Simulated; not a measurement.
# Zero-point energy, heat capacity and entropy of hcp ruthenium at 200 K from a 2×2×2 phonon mesh

A supercell of eight primitive cells is often the largest one affordable when the vibrational free energies of metal phases are compared. It gives exactly the phonons at the zone centre and at the boundary points of a 2×2×2 mesh. For hexagonal close-packed ruthenium these few frequencies can be tested against a dense sampling of the Brillouin zone.

| quantity | symbol | value | unit | origin |
| --- | --- | --- | --- | --- |
| temperature | $T$ | 200 | K | chosen condition |
| atoms in the cell | $n$ | 2 | – | from the cell |

Constants: 0.12398 meV per cm⁻¹; $R$ = 8.3145 J/(mol K).

The frequencies come from a linear-response calculation, whose starting structure was taken from the Crystallography Open Database.

The runs behind the computed values (settings):

| task | program | k mesh | q mesh or supercell | cutoff | occupations | volume an atom (Å³) | gap on the mesh (eV) |
| --- | --- | --- | --- | --- | --- | --- | --- |
| phonons by linear response | unnamed code | 24×24×12 | 8×8×4 | 420 eV | methfessel-paxton 0.2 eV | 13.759 | none |

Computed frequencies (cm⁻¹) at the irreducible points of the 2×2×2 mesh; q in units of the reciprocal lattice vectors; no macroscopic field at q = 0, where the three acoustic modes are set to zero (computed: unnamed code, DFT PBE, scalar-relativistic, plane waves, PAW; PAW set soft_1):

| q | points in the star | mode 1 | mode 2 | mode 3 | mode 4 | mode 5 | mode 6 |
| --- | --- | --- | --- | --- | --- | --- | --- |
| (0, 0, 0) | 1 | 0 | 0 | 0 | 196.9 | 196.9 | 251.3 |
| (0, 0, 0.5) | 1 | 135.6 | 135.6 | 135.6 | 135.6 | 209.0 | 209.0 |
| (0, 0.5, 0) | 3 | 134.1 | 162.0 | 172.0 | 204.0 | 204.9 | 206.9 |
| (0, 0.5, 0.5) | 3 | 154.0 | 154.0 | 176.6 | 176.6 | 243.3 | 243.3 |

With wavenumber $\tilde\nu$ in cm⁻¹ and $T$ in kelvin, $x=\hbar\omega/k_BT=1.4388\,\tilde\nu/T$. The next table holds the sums over the modes at each point, in the same order of points. Adding the printed frequencies can give a last digit different by one, through rounding.

Sums over the modes of non-zero frequency at each point, with x = 1.4388 ν̃/T (arithmetic):

| points in the star | Σ ν̃ (cm⁻¹) | Σ C/k_B | Σ S/k_B |
| --- | --- | --- | --- |
| 1 | 645.2 | 2.464 | 1.996 |
| 1 | 960.3 | 5.360 | 5.618 |
| 3 | 1084 | 5.211 | 4.913 |
| 3 | 1148 | 5.118 | 4.662 |

## A student's solution (contains an error)

"Each mode contributes its quantum $\hbar\omega=hc\,\tilde\nu$. I weight each point by its star and divide by the eight mesh points and the two atoms in the cell:

$$Z=0.12398\times\frac{1\times645.2+1\times960.3+3\times1084+3\times1148}{8\times2}=64.33\ \text{meV}.$$

This is the zero-point energy per atom."

## The tutor: an oscillator's ground state lies at half a quantum

The weights and the division are right, but the energy per mode is not. An oscillator has levels $(m+\tfrac12)\hbar\omega$, so its ground state lies at $\hbar\omega/2$.

A bound would have exposed the slip. An atom has three modes, so its zero-point energy is $\tfrac32\hbar\langle\omega\rangle$. The highest frequency in the table corresponds to about 31 meV. Even with every mode there, the result could not exceed about 47 meV.

## From one oscillator to the crystal

In the harmonic approximation the modes are independent. Summing over the levels of one mode gives the partition function $e^{-x/2}/(1-e^{-x})$, and from its logarithm follow

$$\varepsilon_0=\frac{\hbar\omega}{2},\qquad \frac{C}{k_B}=\frac{x^2e^x}{(e^x-1)^2},\qquad \frac{S}{k_B}=\frac{x}{e^x-1}-\ln(1-e^{-x}).$$

The crystal's value is the average over the Brillouin zone. The second approximation replaces this integral by a sum over the mesh, with each distinct point weighted by the number of points in its star:

$$\langle f\rangle_{\text{atom}}=\frac{1}{8n}\sum_{\mathbf q}w_{\mathbf q}\sum_j f(\omega_{\mathbf qj}).$$

These are the modes of a 16-atom supercell at its own zone centre, 48 in all. Three are uniform translations with zero frequency, standing in for the acoustic waves in the eighth of the zone around $\mathbf q=0$. As $x\to0$ the heat capacity of each tends to $k_B$, but its entropy diverges as $1-\ln x$ and has to be left out.

## The working redone

The zero-point energy per atom is

$$Z=\frac{0.12398}{2}\times\frac{1\times645.2+1\times960.3+3\times1084+3\times1148}{8\times2}=32.16\ \text{meV}.$$

Without the zero-frequency modes, the heat capacity per mole of atoms is

$$C'=8.3145\times\frac{1\times2.464+1\times5.360+3\times5.211+3\times5.118}{8\times2}=20.17\ \text{J/(mol K)}.$$

Counting those three modes as classical gives

$$C_V=20.17+\frac{3\times8.3145}{8\times2}=21.73\ \text{J/(mol K)}.$$

For the entropy, the sum over 45 modes is scaled to 48, which gives the omitted modes the average entropy of the others:

$$S=8.3145\times\frac{1\times1.996+1\times5.618+3\times4.913+3\times4.662}{8\times2}\times\frac{48}{45}=20.14\ \text{J/(mol K)}.$$

## Comparison with the dense mesh

| quantity | this estimate | held against | unit | estimate less reference |
| --- | --- | --- | --- | --- |
| zero-point energy, against the sum over a dense mesh interpolated from the 8×8×4 mesh | 32.16 | 35.74 (a) | meV | −3.58 (−10.0 %) |
| heat capacity without the zero-frequency modes, against the sum over a dense mesh interpolated from the 8×8×4 mesh | 20.17 | 21.23 (a) | J/(mol K) | −1.1 (−5.0 %) |
| heat capacity with them, against the sum over a dense mesh interpolated from the 8×8×4 mesh | 21.73 | 21.23 (a) | J/(mol K) | +0.50 (+2.4 %) |
| entropy, against the sum over a dense mesh interpolated from the 8×8×4 mesh | 20.14 | 19.49 (a) | J/(mol K) | +0.65 (+3.3 %) |

(a) Full calculation: unnamed code, DFT PBE, scalar-relativistic, plane waves, PAW; PAW set soft_1.

The reference is a computed harmonic result at the same level of theory, so the comparison tests the sampling alone. The small mesh gives the heat capacity to 2.4 % and the entropy to 3.3 %, but the zero-point energy is 10.0 % too low.

The missing acoustic waves are the obvious suspect, but they are not enough. The reference zero-point energy is 11 % above the estimate. Giving the three zero-frequency modes the mean frequency of the other 45 would add only 7 %. Long acoustic waves lie lower. Judged from the boundary frequencies, 100 cm⁻¹ is a fair rough value, and it adds about 4 %. The remaining 7 % or so must come from sampled frequencies that are too low on average.

The other two quantities support this reading:

- **Heat capacity.** At 100 cm⁻¹, $x\approx0.7$, and $C/k_B\approx1-x^2/12$ is only 4 % below the classical value. Correcting this removes less than 0.1 J/(mol K) of the 0.50 excess. The shortfall of $C_V$ below $3R$ is about 3 J/(mol K) and grows roughly as $\omega^2$, so frequencies 7 % higher would remove about another 0.4.
- **Entropy.** The omitted waves carry about $1.3\,k_B$ each, against an average of $0.8\,k_B$ for the other modes. Restoring them raises $S$ by about 0.8 J/(mol K) and makes the excess about 1.5. Since $S$ depends only on $\omega/T$, $\partial S/\partial\ln\omega=-C_V$, and frequencies 7 % higher lower $S$ by about 1.5. The fair agreement in entropy therefore rests on two errors of opposite sign.

The scheme fails at low temperature, where the three classical modes leave a constant heat capacity instead of one that vanishes as $T^3$. A shifted mesh, which avoids both $\mathbf q=0$ and the extremes of the branches, is usually a better use of the same number of points. A comparison with measurement would also need thermal expansion and the heat capacity of the conduction electrons.

## What the miss says about ruthenium

The low average points to forces of long range. At any $\mathbf q$, the sum of $\omega^2$ over the modes is the trace of the dynamical matrix, a Fourier series in the couplings between equivalent atoms in different cells. Averaging over the whole zone leaves only the on-site term. Averaging over the 2×2×2 mesh also leaves the couplings between an atom and its periodic images, two cells away along one or more axes. In the supercell these atoms move together, so a spring between them is never stretched and its stiffness is lost.

If the frequencies are about 7 % low, the mean of $\omega^2$ is low by more than a tenth. Within this calculation, couplings across two cells or more therefore contribute noticeably to the stiffness of ruthenium. The reference is itself interpolated from a finite mesh, so the size of this contribution is less certain than its sign.

The force constants of the full calculation show that most of the lost stiffness belongs to the coupling between atoms two lattice constants apart in the basal plane, of which each atom has six.

Measured cost of this study's runs, whether or not they are used above (PBE, Ru, 2 atoms, cutoff 420 eV), all on 1 × NVIDIA GB200 (shared by up to 2 runs) with 16 threads of Arm Neoverse V2, shared host:

| run | k-mesh | q-mesh | dense mesh | runs | wall time |
| --- | --- | --- | --- | --- | --- |
| cell relaxation | 12×12×8 | – | – | 2 | 2.6 to 3.1 s each |
| DFPT phonons and electron-phonon coupling | 24×24×12 | 8×8×4 | 48×48×24 | 1 | 14 min |
